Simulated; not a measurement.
## Fermi-contact shifts in LiFePO4

Aim: the shifts that the unpaired electrons of Fe give to the NMR lines of 7Li, 31P and 17O in LiFePO4 at 298 K.

Method: DFT, PBEsol+U, plane-wave PAW, default files (PAW set soft_2), collinear spin, scalar-relativistic.

## Step 1: Starting point

It takes space group Cmcm (No. 63, orthorhombic). The conventional cell has a = 5.689 Å, b = 8.374 Å, c = 6.296 Å, α = 90.00°, β = 90.00°, γ = 90.00°. Nearest to Fe lie 4 O at 1.99 to 2.17 Å. Nearest to P lie 4 O at 1.55 to 1.56 Å. Nearest to O lie 1 P at 1.55 Å and 1 Fe at 1.99 Å and 1 Li at 2.08 Å. Nearest to O lie 1 P at 1.56 Å and 1 Fe at 2.17 Å and 2 Li at 2.26 Å. Li has 6 O at 2.08 to 2.26 Å nearest. Farther neighbours and most contacts between anions are not listed.

The cell is a computed entry of the Materials Project; it need not be the form that is stable at ambient conditions. The run's cell holds 28 atoms, a multiple of the primitive cell, so that one ion can be reversed against another. The atoms were relaxed beforehand at this level of theory at fixed cell, with all moments parallel.

## Step 2: All moments parallel

The hyperfine field is read from the state with all Fe moments parallel, which stands for the saturated paramagnet. A Hubbard U holds the open shell closer to the ion than the plain functional does, which changes how much spin reaches the ligands.

File input.yaml:

```yaml
crystal:
  lattice:
    - [7.5609382238, -2.8447340116, 0.0]
    - [7.5609382238, 2.8447340116, 0.0]
    - [-4.6362409769, 0.0, 6.972996607]
  atoms:
    - { symbol: Fe, position: [0.374985096, 0.374985096, 0.5545181825], spin: 4.0 }
    - { symbol: Fe, position: [0.625014904, 0.625014904, 0.4454818175], spin: 4.0 }
    - { symbol: Fe, position: [0.875048893, 0.875048893, 0.0545970343], spin: 4.0 }
    - { symbol: Fe, position: [0.124951107, 0.124951107, 0.9454029657], spin: 4.0 }
    - { symbol: P, position: [0.6250120169, 0.6250120169, 0.7701869044] }
    - { symbol: P, position: [0.1249755016, 0.1249755016, 0.2700991586] }
    - { symbol: P, position: [0.3749879831, 0.3749879831, 0.2298130956] }
    - { symbol: P, position: [0.8750244984, 0.8750244984, 0.7299008414] }
    - { symbol: O, position: [0.5251641066, 0.5251641066, 0.779103886] }
    - { symbol: O, position: [0.0251376292, 0.0251376292, 0.2790434725] }
    - { symbol: O, position: [0.7248540244, 0.7248540244, 0.9787991768] }
    - { symbol: O, position: [0.224820544, 0.224820544, 0.4786982537] }
    - { symbol: O, position: [0.2751459756, 0.2751459756, 0.0212008232] }
    - { symbol: O, position: [0.775179456, 0.775179456, 0.5213017463] }
    - { symbol: O, position: [0.4748358934, 0.4748358934, 0.220896114] }
    - { symbol: O, position: [0.9748623708, 0.9748623708, 0.7209565275] }
    - { symbol: O, position: [0.0938892668, 0.6561605001, 0.8424821132] }
    - { symbol: O, position: [0.5938469258, 0.1561138926, 0.3423750126] }
    - { symbol: O, position: [0.3438394999, 0.9061107332, 0.1575178868] }
    - { symbol: O, position: [0.8438861074, 0.4061530742, 0.6576249874] }
    - { symbol: O, position: [0.6561605001, 0.0938892668, 0.8424821132] }
    - { symbol: O, position: [0.1561138926, 0.5938469258, 0.3423750126] }
    - { symbol: O, position: [0.9061107332, 0.3438394999, 0.1575178868] }
    - { symbol: O, position: [0.4061530742, 0.8438861074, 0.6576249874] }
    - { symbol: Li, position: [0.5, 0.5, 0.0] }
    - { symbol: Li, position: [0.0, 0.0, 0.5] }
    - { symbol: Li, position: [0.7499794314, 0.7499794314, 0.2500248797] }
    - { symbol: Li, position: [0.2500205686, 0.2500205686, 0.7499751203] }
magnetization:
  spin_polarized: true
kpoints:
  mp_grid: { grid: [5, 5, 4] }
scf:
  lower_state_search: "off"
  occupations: { method: fermi_dirac, width: 0.02 }
hamiltonian:
  xc: pbesol
  hubbard: [{ species: Fe, l: d, u_eff: 4 }]
output:
  efg:
    contact_densities: true
    quadrupole_moments_barn: { O: -0.02558, Li: -0.0401 }
  forces: false
  write_density: true
  write_potential: true
  elf: true
  volumetric_format: npy
```

On the command line:

```sh
$ dft run input.yaml --threads 8 --pin off --max-ram 16384MiB --backend cpu --events-out ev --progress --plain --runs-dir out
```

Numbers of over 12 decimals in the logs are rounded to 6 here.

Log:

```text
[a pick of lines, long numbers rounded; other set-up, energy and force rows are left out]
Functional definition: PBEsol
Crystal: 28 atoms, lattice volume = 299.962 Å³
Basis set: ecut = 420 eV, 5893 PW (Γ)
Symmetry: 4 space group operations
Magnetic group: BNS 12.58 (UNI 65), of the structure as read, at distance tolerance 6.7e-5 Å
k-points: 33 of 100
Functional: x = pbesol(κ = 0.804, μ = 0.123457), c = pbesol(β = 0.046)
SCF iter   1: F=—  HF=-30577.768651 eV  |F-HF|=—  |Δ(HF+E_count)|=         —  Δρ=3.22e-1 (↑8.00e-2 ↓3.22e-1)  dr2=4.96e2  dr2_m=4.37e1  M=7.486 μB ∫|m|=7.486 μB  β_m=0.30  ethr=3.10e-3  ⟨swp⟩=6.7  Hψ=38172  notcnv=0  defer=262
preconditioner: auto → Kerker (q_TF=auto, 2.533 Å⁻¹)  [metal: Δε(μ)=0.006 eV  Ē_g=14.518 eV  σ=0.020 eV  W_gap=0.07  n_scr=88 (ndim 8)  ℏωp=26.4 eV  f_vac=0.000  D(μ)=34.97/eV (n_scr^D=482)]
SCF iter   2: F=—  HF=-30554.546829 eV  |F-HF|=—  |Δ(HF+E_count)|=    2.32e1  Δρ=7.75e-2 (↑6.74e-2 ↓7.75e-2)  dr2=3.80e1  dr2_m=8.72e-1  M=16.172 μB ∫|m|=16.299 μB  β_m=0.30  ethr=3.10e-3  ⟨swp⟩=4.7  Hψ=19956  notcnv=0  defer=1647
SCF iter   3: F=—  HF=-30548.882054 eV  |F-HF|=—  |Δ(HF+E_count)|=    5.66e0  Δρ=5.01e-2 (↑3.36e-2 ↓5.01e-2)  dr2=1.16e1  dr2_m=8.08e-1  M=16.000 μB ∫|m|=16.056 μB  β_m=0.30  ethr=3.10e-3  ⟨swp⟩=3.1  Hψ=17465  notcnv=0  defer=1651
SCF iter   4: F=—  HF=-30549.322438 eV  |F-HF|=—  |Δ(HF+E_count)|=   4.40e-1  Δρ=2.44e-2 (↑2.41e-2 ↓2.44e-2)  dr2=3.06e0  dr2_m=5.20e-1  M=16.000 μB ∫|m|=16.023 μB  β_m=0.30  ethr=3.10e-3  ⟨swp⟩=3.2  Hψ=17836  notcnv=0  defer=1666
SCF iter   5: F=—  HF=-30549.402167 eV  |F-HF|=—  |Δ(HF+E_count)|=   7.97e-2  Δρ=1.52e-2 (↑1.13e-2 ↓1.52e-2)  dr2=5.79e-1  dr2_m=2.79e-1  M=16.000 μB ∫|m|=16.037 μB  β_m=0.45  ethr=1.59e-3  ⟨swp⟩=2.6  Hψ=12875  notcnv=0  defer=1656
SCF iter   6: F=—  HF=-30550.260732 eV  |F-HF|=—  |Δ(HF+E_count)|=   8.59e-1  Δρ=7.24e-3 (↑4.61e-3 ↓7.24e-3)  dr2=2.15e-1  dr2_m=5.36e-2  M=16.000 μB ∫|m|=16.044 μB  β_m=0.62  ethr=3.01e-4  ⟨swp⟩=3.0  Hψ=10720  notcnv=0  defer=1647
SCF iter   7: F=—  HF=-30550.432401 eV  |F-HF|=—  |Δ(HF+E_count)|=   1.72e-1  Δρ=1.50e-3 (↑1.50e-3 ↓1.50e-3)  dr2=5.09e-2  dr2_m=4.63e-4  M=16.000 μB ∫|m|=16.046 μB  β_m=0.75  ethr=1.12e-4  ⟨swp⟩=3.3  Hψ=12556  notcnv=0  defer=1644
preconditioner: auto → Resta (q_TF=auto, 2.533 Å⁻¹)  ε∞=4.2  [insulator: Δε(μ)=3.254 eV  Ē_g=14.682 eV  σ=0.020 eV  W_gap=1.00  n_scr=88 (ndim 8)  ℏωp=26.4 eV  f_vac=0.002  D(μ)=0.00/eV (n_scr^D=0)  ε∞_Penn≈4.2]
SCF iter   8: F=—  HF=-30550.426618 eV  |F-HF|=—  |Δ(HF+E_count)|=   5.78e-3  Δρ=8.04e-4 (↑8.04e-4 ↓7.87e-4)  dr2=1.15e-2  dr2_m=8.12e-5  M=16.000 μB ∫|m|=16.043 μB  β_m=0.85  ethr=2.65e-5  ⟨swp⟩=2.8  Hψ=11654  notcnv=0  defer=1643
SCF iter   9: F=—  HF=-30550.425356 eV  |F-HF|=—  |Δ(HF+E_count)|=   1.26e-3  Δρ=3.96e-4 (↑2.31e-4 ↓3.96e-4)  dr2=1.17e-3  dr2_m=3.31e-5  M=16.000 μB ∫|m|=16.042 μB  β_m=0.93  ethr=6.00e-6  ⟨swp⟩=2.5  Hψ=12061  notcnv=0  defer=1643
SCF iter  10: F=—  HF=-30550.425231 eV  |F-HF|=—  |Δ(HF+E_count)|=   1.25e-4  Δρ=1.52e-4 (↑1.52e-4 ↓1.40e-4)  dr2=1.63e-4  dr2_m=5.50e-6  M=16.000 μB ∫|m|=16.042 μB  β_m=0.90  ethr=6.08e-7  ⟨swp⟩=2.0  Hψ=12090  notcnv=0  defer=1643
SCF iter  11: F=—  HF=-30550.425222 eV  |F-HF|=—  |Δ(HF+E_count)|=   9.18e-6  Δρ=8.73e-5 (↑8.50e-5 ↓8.73e-5)  dr2=5.81e-5  dr2_m=1.62e-6  M=16.000 μB ∫|m|=16.042 μB  β_m=0.87  ethr=8.51e-8  ⟨swp⟩=3.0  Hψ=13017  notcnv=0  defer=1643
SCF iter  12: F=—  HF=-30550.425684 eV  |F-HF|=—  |Δ(HF+E_count)|=   4.62e-4  Δρ=3.86e-5 (↑2.38e-5 ↓3.86e-5)  dr2=6.54e-6  dr2_m=6.55e-7  M=16.000 μB ∫|m|=16.042 μB  β_m=0.94  ethr=3.03e-8  ⟨swp⟩=2.0  Hψ=10809  notcnv=0  defer=1643
SCF iter  13: F=—  HF=-30550.425687 eV  |F-HF|=—  |Δ(HF+E_count)|=   2.49e-6  Δρ=2.07e-5 (↑8.36e-6 ↓2.07e-5)  dr2=9.22e-7  dr2_m=2.65e-7  M=16.000 μB ∫|m|=16.042 μB  β_m=0.97  ethr=3.41e-9  ⟨swp⟩=2.0  Hψ=12104  notcnv=0  defer=1643
SCF iter  14: F=—  HF=-30550.425688 eV  |F-HF|=—  |Δ(HF+E_count)|=   1.85e-6  Δρ=8.87e-6 (↑5.71e-6 ↓8.87e-6)  dr2=2.95e-7  dr2_m=4.05e-8  M=16.000 μB ∫|m|=16.042 μB  β_m=0.98  ethr=4.80e-10  ⟨swp⟩=2.8  Hψ=14057  notcnv=0  defer=1643
SCF iter  15: F=—  HF=-30550.425689 eV  |F-HF|=—  |Δ(HF+E_count)|=   3.28e-7  Δρ=5.53e-6 (↑5.53e-6 ↓5.29e-6)  dr2=2.25e-7  dr2_m=4.85e-9  M=16.000 μB ∫|m|=16.042 μB  β_m=0.84  ethr=5.21e-11  ⟨swp⟩=14.8  Hψ=50302  notcnv=0
SCF iter  16: F=-30550.425689 eV  HF=-30550.425689 eV  |F-HF|=1.98e-8  |Δ(HF+E_count)|=   3.23e-8  Δρ=1.88e-6 (↑1.79e-6 ↓1.88e-6)  dr2=2.67e-8  dr2_m=9.42e-10  M=16.000 μB ∫|m|=16.042 μB  ethr=5.21e-11  ⟨swp⟩=1.5  Hψ=22422  notcnv=0
SCF 1 converged in 16 iterations: F = -30550.425689 eV  dr2 = 2.67e-8
SCF converged after 16 iterations
Magnetization: 16.0000 μB (104.0000 up, 88.0000 down)
Absolute magnetization: 16.0435 μB (∫|ρ↑−ρ↓|, with the PAW one-centre terms)
[...]
electrostatic potential = -621.059782 V   contact ρ = 2142.297988 e/Å³   contact ρ_s (e/Å³): all electrons +0.239044, valence +0.294370
  atom  11  O  V_zz =    +9.316418   η = 0.4282   by run symmetry: allowed   C_q = -5.7624 MHz
            electrostatic potential = -621.063986 V   contact ρ = 2142.301104 e/Å³   contact ρ_s (e/Å³): all electrons +0.238887, valence +0.294039
  atom  12  O  V_zz =    +9.316027   η = 0.4274   by run symmetry: allowed   C_q = -5.7622 MHz
            electrostatic potential = -621.059525 V   contact ρ = 2142.298366 e/Å³   contact ρ_s (e/Å³): all electrons +0.239012, valence +0.294270
  atom  13  O  V_zz =    +9.316418   η = 0.4282   by run symmetry: allowed   C_q = -5.7624 MHz
            electrostatic potential = -621.063986 V   contact ρ = 2142.301104 e/Å³   contact ρ_s (e/Å³): all electrons +0.238887, valence +0.294039
  atom  14  O  V_zz =    +9.316027   η = 0.4274   by run symmetry: allowed   C_q = -5.7622 MHz
            electrostatic potential = -621.059525 V   contact ρ = 2142.298366 e/Å³   contact ρ_s (e/Å³): all electrons +0.239012, valence +0.294270
  atom  15  O  V_zz =    +9.313316   η = 0.4282   by run symmetry: allowed   C_q = -5.7605 MHz
            electrostatic potential = -621.061872 V   contact ρ = 2142.299773 e/Å³   contact ρ_s (e/Å³): all electrons +0.238723, valence +0.293894
  atom  16  O  V_zz =    +9.312091   η = 0.4281   by run symmetry: allowed   C_q = -5.7597 MHz
            electrostatic potential = -621.059782 V   contact ρ = 2142.297988 e/Å³   contact ρ_s (e/Å³): all electrons +0.239044, valence +0.294370
  atom  17  O  V_zz =    +7.218350   η = 0.6865   by run symmetry: allowed   C_q = -4.4647 MHz
            electrostatic potential = -621.212441 V   contact ρ = 2143.335100 e/Å³   contact ρ_s (e/Å³): all electrons +0.378121, valence +0.451066
  atom  18  O  V_zz =    +7.216632   η = 0.6867   by run symmetry: allowed   C_q = -4.4636 MHz
            electrostatic potential = -621.213359 V   contact ρ = 2143.334083 e/Å³   contact ρ_s (e/Å³): all electrons +0.377879, valence +0.450842
  atom  19  O  V_zz =    +7.218350   η = 0.6865   by run symmetry: allowed   C_q = -4.4647 MHz
            electrostatic potential = -621.212441 V   contact ρ = 2143.335100 e/Å³   contact ρ_s (e/Å³): all electrons +0.378121, valence +0.451066
  atom  20  O  V_zz =    +7.216632   η = 0.6867   by run symmetry: allowed   C_q = -4.4636 MHz
            electrostatic potential = -621.213359 V   contact ρ = 2143.334083 e/Å³   contact ρ_s (e/Å³): all electrons +0.377879, valence +0.450842
  atom  21  O  V_zz =    +7.218350   η = 0.6865   by run symmetry: allowed   C_q = -4.4647 MHz
            electrostatic potential = -621.212441 V   contact ρ = 2143.335100 e/Å³   contact ρ_s (e/Å³): all electrons +0.378121, valence +0.451066
  atom  22  O  V_zz =    +7.216632   η = 0.6867   by run symmetry: allowed   C_q = -4.4636 MHz
            electrostatic potential = -621.213359 V   contact ρ = 2143.334083 e/Å³   contact ρ_s (e/Å³): all electrons +0.377879, valence +0.450842
  atom  23  O  V_zz =    +7.218350   η = 0.6865   by run symmetry: allowed   C_q = -4.4647 MHz
            electrostatic potential = -621.212441 V   contact ρ = 2143.335100 e/Å³   contact ρ_s (e/Å³): all electrons +0.378121, valence +0.451066
  atom  24  O  V_zz =    +7.216632   η = 0.6867   by run symmetry: allowed   C_q = -4.4636 MHz
            electrostatic potential = -621.213359 V   contact ρ = 2143.334083 e/Å³   contact ρ_s (e/Å³): all electrons +0.377879, valence +0.450842
  atom  25  Li V_zz =    +0.085049   η = 0.5758   by run symmetry: allowed   C_q = -0.0825 MHz
            electrostatic potential = -169.348960 V   contact ρ = 92.833489 e/Å³   contact ρ_s (e/Å³): all electrons -0.000381, valence -0.000379
  atom  26  Li V_zz =    +0.084747   η = 0.5754   by run symmetry: allowed   C_q = -0.0822 MHz
            electrostatic potential = -169.346081 V   contact ρ = 92.833211 e/Å³   contact ρ_s (e/Å³): all electrons -0.000387, valence -0.000384
  atom  27  Li V_zz =    +0.084955   η = 0.5760   by run symmetry: allowed   C_q = -0.0824 MHz
            electrostatic potential = -169.347536 V   contact ρ = 92.833247 e/Å³   contact ρ_s (e/Å³): all electrons -0.000390, valence -0.000387
  atom  28  Li V_zz =    +0.084955   η = 0.5760   by run symmetry: allowed   C_q = -0.0824 MHz
            electrostatic potential = -169.347536 V   contact ρ = 92.833247 e/Å³   contact ρ_s (e/Å³): all electrons -0.000390, valence -0.000387
--- Band table (eV; the first three rows and the last of 66) ---
  k-point 0 ↑: bands = ["-81.8881", "-81.8881", "-81.8851", "-81.8851", "-49.0459", "-49.0458", "-49.0429", "-49.0428", "-47.7404", "-47.7404", "-47.7373", "-47.7373", "-47.4017", "-47.4017", "-47.3988", "-47.3988", "-36.5856", "-36.5828", "-36.5827", "-36.5798", "-14.7544", "-14.4632", "-14.4630", "-14.4140", "-12.2770", "-12.2757", "-12.2356", "-12.1030", "-12.0826", "-12.0809", "-12.0601", "-11.9392", "-11.8286",  [...]
  k-point 1 ↑: bands = ["-81.8882", "-81.8881", "-81.8851", "-81.8851", "-49.0459", "-49.0458", "-49.0429", "-49.0428", "-47.7404", "-47.7404", "-47.7373", "-47.7373", "-47.4017", "-47.4017", "-47.3988", "-47.3988", "-36.5855", "-36.5836", "-36.5819", "-36.5799", "-14.7169", "-14.5139", "-14.4532", "-14.4205", "-12.2640", "-12.2404", "-12.2340", "-12.1221", "-12.1078", "-12.0824", "-12.0342", "-11.9575", "-11.8250",  [...]
  k-point 2 ↑: bands = ["-81.8882", "-81.8881", "-81.8851", "-81.8851", "-49.0459", "-49.0458", "-49.0429", "-49.0428", "-47.7404", "-47.7404", "-47.7374", "-47.7373", "-47.4017", "-47.4017", "-47.3988", "-47.3988", "-36.5853", "-36.5840", "-36.5814", "-36.5802", "-14.6206", "-14.6203", "-14.4368", "-14.4363", "-12.2475", "-12.2454", "-12.1544", "-12.1522", "-12.1224", "-12.1203", "-11.9954", "-11.9932", "-11.8133",  [...]
  k-point 32 ↓: bands = ["-77.7195", "-77.7195", "-77.7166", "-77.7166", "-44.3096", "-44.3096", "-44.3068", "-44.3067", "-43.8951", "-43.8950", "-43.8922", "-43.8921", "-43.7506", "-43.7506", "-43.7478", "-43.7477", "-36.5855", "-36.5841", "-36.5814", "-36.5801", "-14.5350", "-14.5324", "-14.3582", "-14.3557", "-12.1406", "-12.1374", "-12.0669", "-12.0647", "-12.0007", "-11.9989", "-11.9237", "-11.9211", "-11.7102", [...]
Occupation matrices written to <dir>
[key lines of the parts left out:]
Free energy (F): -30550.425689 eV
Fermi energy:    7.645962 eV
```

The job ended after 24 s (8 threads of Intel Xeon 6975P-C (Granite Rapids), shared host; peak memory 3.5 GiB; 3 min of CPU time).

The cell holds 16.00 μB on 4 Fe, so S = 2.00. The contact field is B = (2μ₀/3) μB ρ_s, 7.769 T for 1 e/Å³, and A_iso = γB/(2πS) sums over all ions. The valence part leaves out the polarisation of the shells that the files keep in the core (H has none; for Li and Na most or all inner electrons count as valence):

```
site  atom  atoms in cell                                 links to Fe  field (T)  valence part (T)  A_iso (MHz)
  Li    25              4        6 Fe through links of 99 to 108° (6)   -0.00296          -0.00294      -0.0245
   P     5              4  3 Fe through links of 92° (2) and 126° (2)      0.976             0.964         8.42
O(1)     9              8                    bonded to 1 Fe at 1.99 Å       1.85              2.28        -5.35
O(2)    17              8                    bonded to 1 Fe at 2.17 Å       2.94              3.50        -8.48
```

Spin density in the ac plane at fractional y = 0.125, with atoms of Fe and P and O within 0.2 Å of it.

Values in e/Å³, 12 rows by 16 columns, each cell a mean:
```
0.5 3.6 5.5 1.2 0.1 0.0 0.0 0.0 0.0 0.0 0.0 0.0 0.0 0.0 0.0 0.0
0.5 1.3 0.5 0.1 0.0 0.0 0.0 0.0 0.0 0.0 0.1 0.0 0.0 0.0 0.0 0.0
0.0 0.0 0.0 0.0 0.0 0.0 0.0 0.0 0.0 0.0 0.0 0.0 0.0 0.0 0.0 0.0
0.0 0.0 0.0 0.0 0.0 0.0 0.0 0.0 0.0 0.0 0.0 0.0 0.0 0.0 0.0 0.0
0.0 0.0 0.0 0.0 0.0 0.0 0.0 0.0 0.0 0.0 0.0 0.0 0.0 0.0 0.0 0.0
0.0 0.0 0.0 0.0 0.0 0.0 0.0 0.0 0.0 0.0 0.0 0.0 0.0 0.0 0.0 0.0
0.0 0.0 0.0 0.0 0.0 0.0 0.0 0.0 0.0 0.0 0.0 0.0 0.0 0.0 0.0 0.0
0.0 0.0 0.0 0.0 0.0 0.0 0.0 0.0 0.0 0.0 0.0 0.0 0.0 0.0 0.0 0.0
0.0 0.0 0.0 0.0 0.0 0.0 0.0 0.0 0.0 0.0 0.0 0.0 0.0 0.0 0.0 0.0
0.0 0.0 0.0 0.0 0.0 0.0 0.0 0.0 0.0 0.0 0.0 0.0 0.0 0.0 0.0 0.0
0.0 0.0 0.0 0.0 0.0 0.0 0.0 0.0 0.0 0.0 0.0 0.0 0.0 0.0 0.0 0.0
0.0 0.2 0.9 0.8 0.1 0.0 0.0 0.0 0.0 0.0 0.0 0.0 0.0 0.0 0.0 0.0
```
Columns run along a (8.1 Å), rows up along c (8.4 Å). Atoms in or near the plane, at fractional coordinates: Fe at (0.12, 0.95), P at (0.12, 0.27), O at (0.59, 0.34), O at (0.66, 0.84).

(Part 1 of 2 ends here.)

[Logs are printed without paths, hosts, clocks, repeated set-up lines and the standing remarks that a program may print on its own settings, such as how far it seeks lower states.]

[Hosts, paths, dates, database ids (printed as entryN), source tags and the programs' standing remarks are cut or masked in the printed files.]
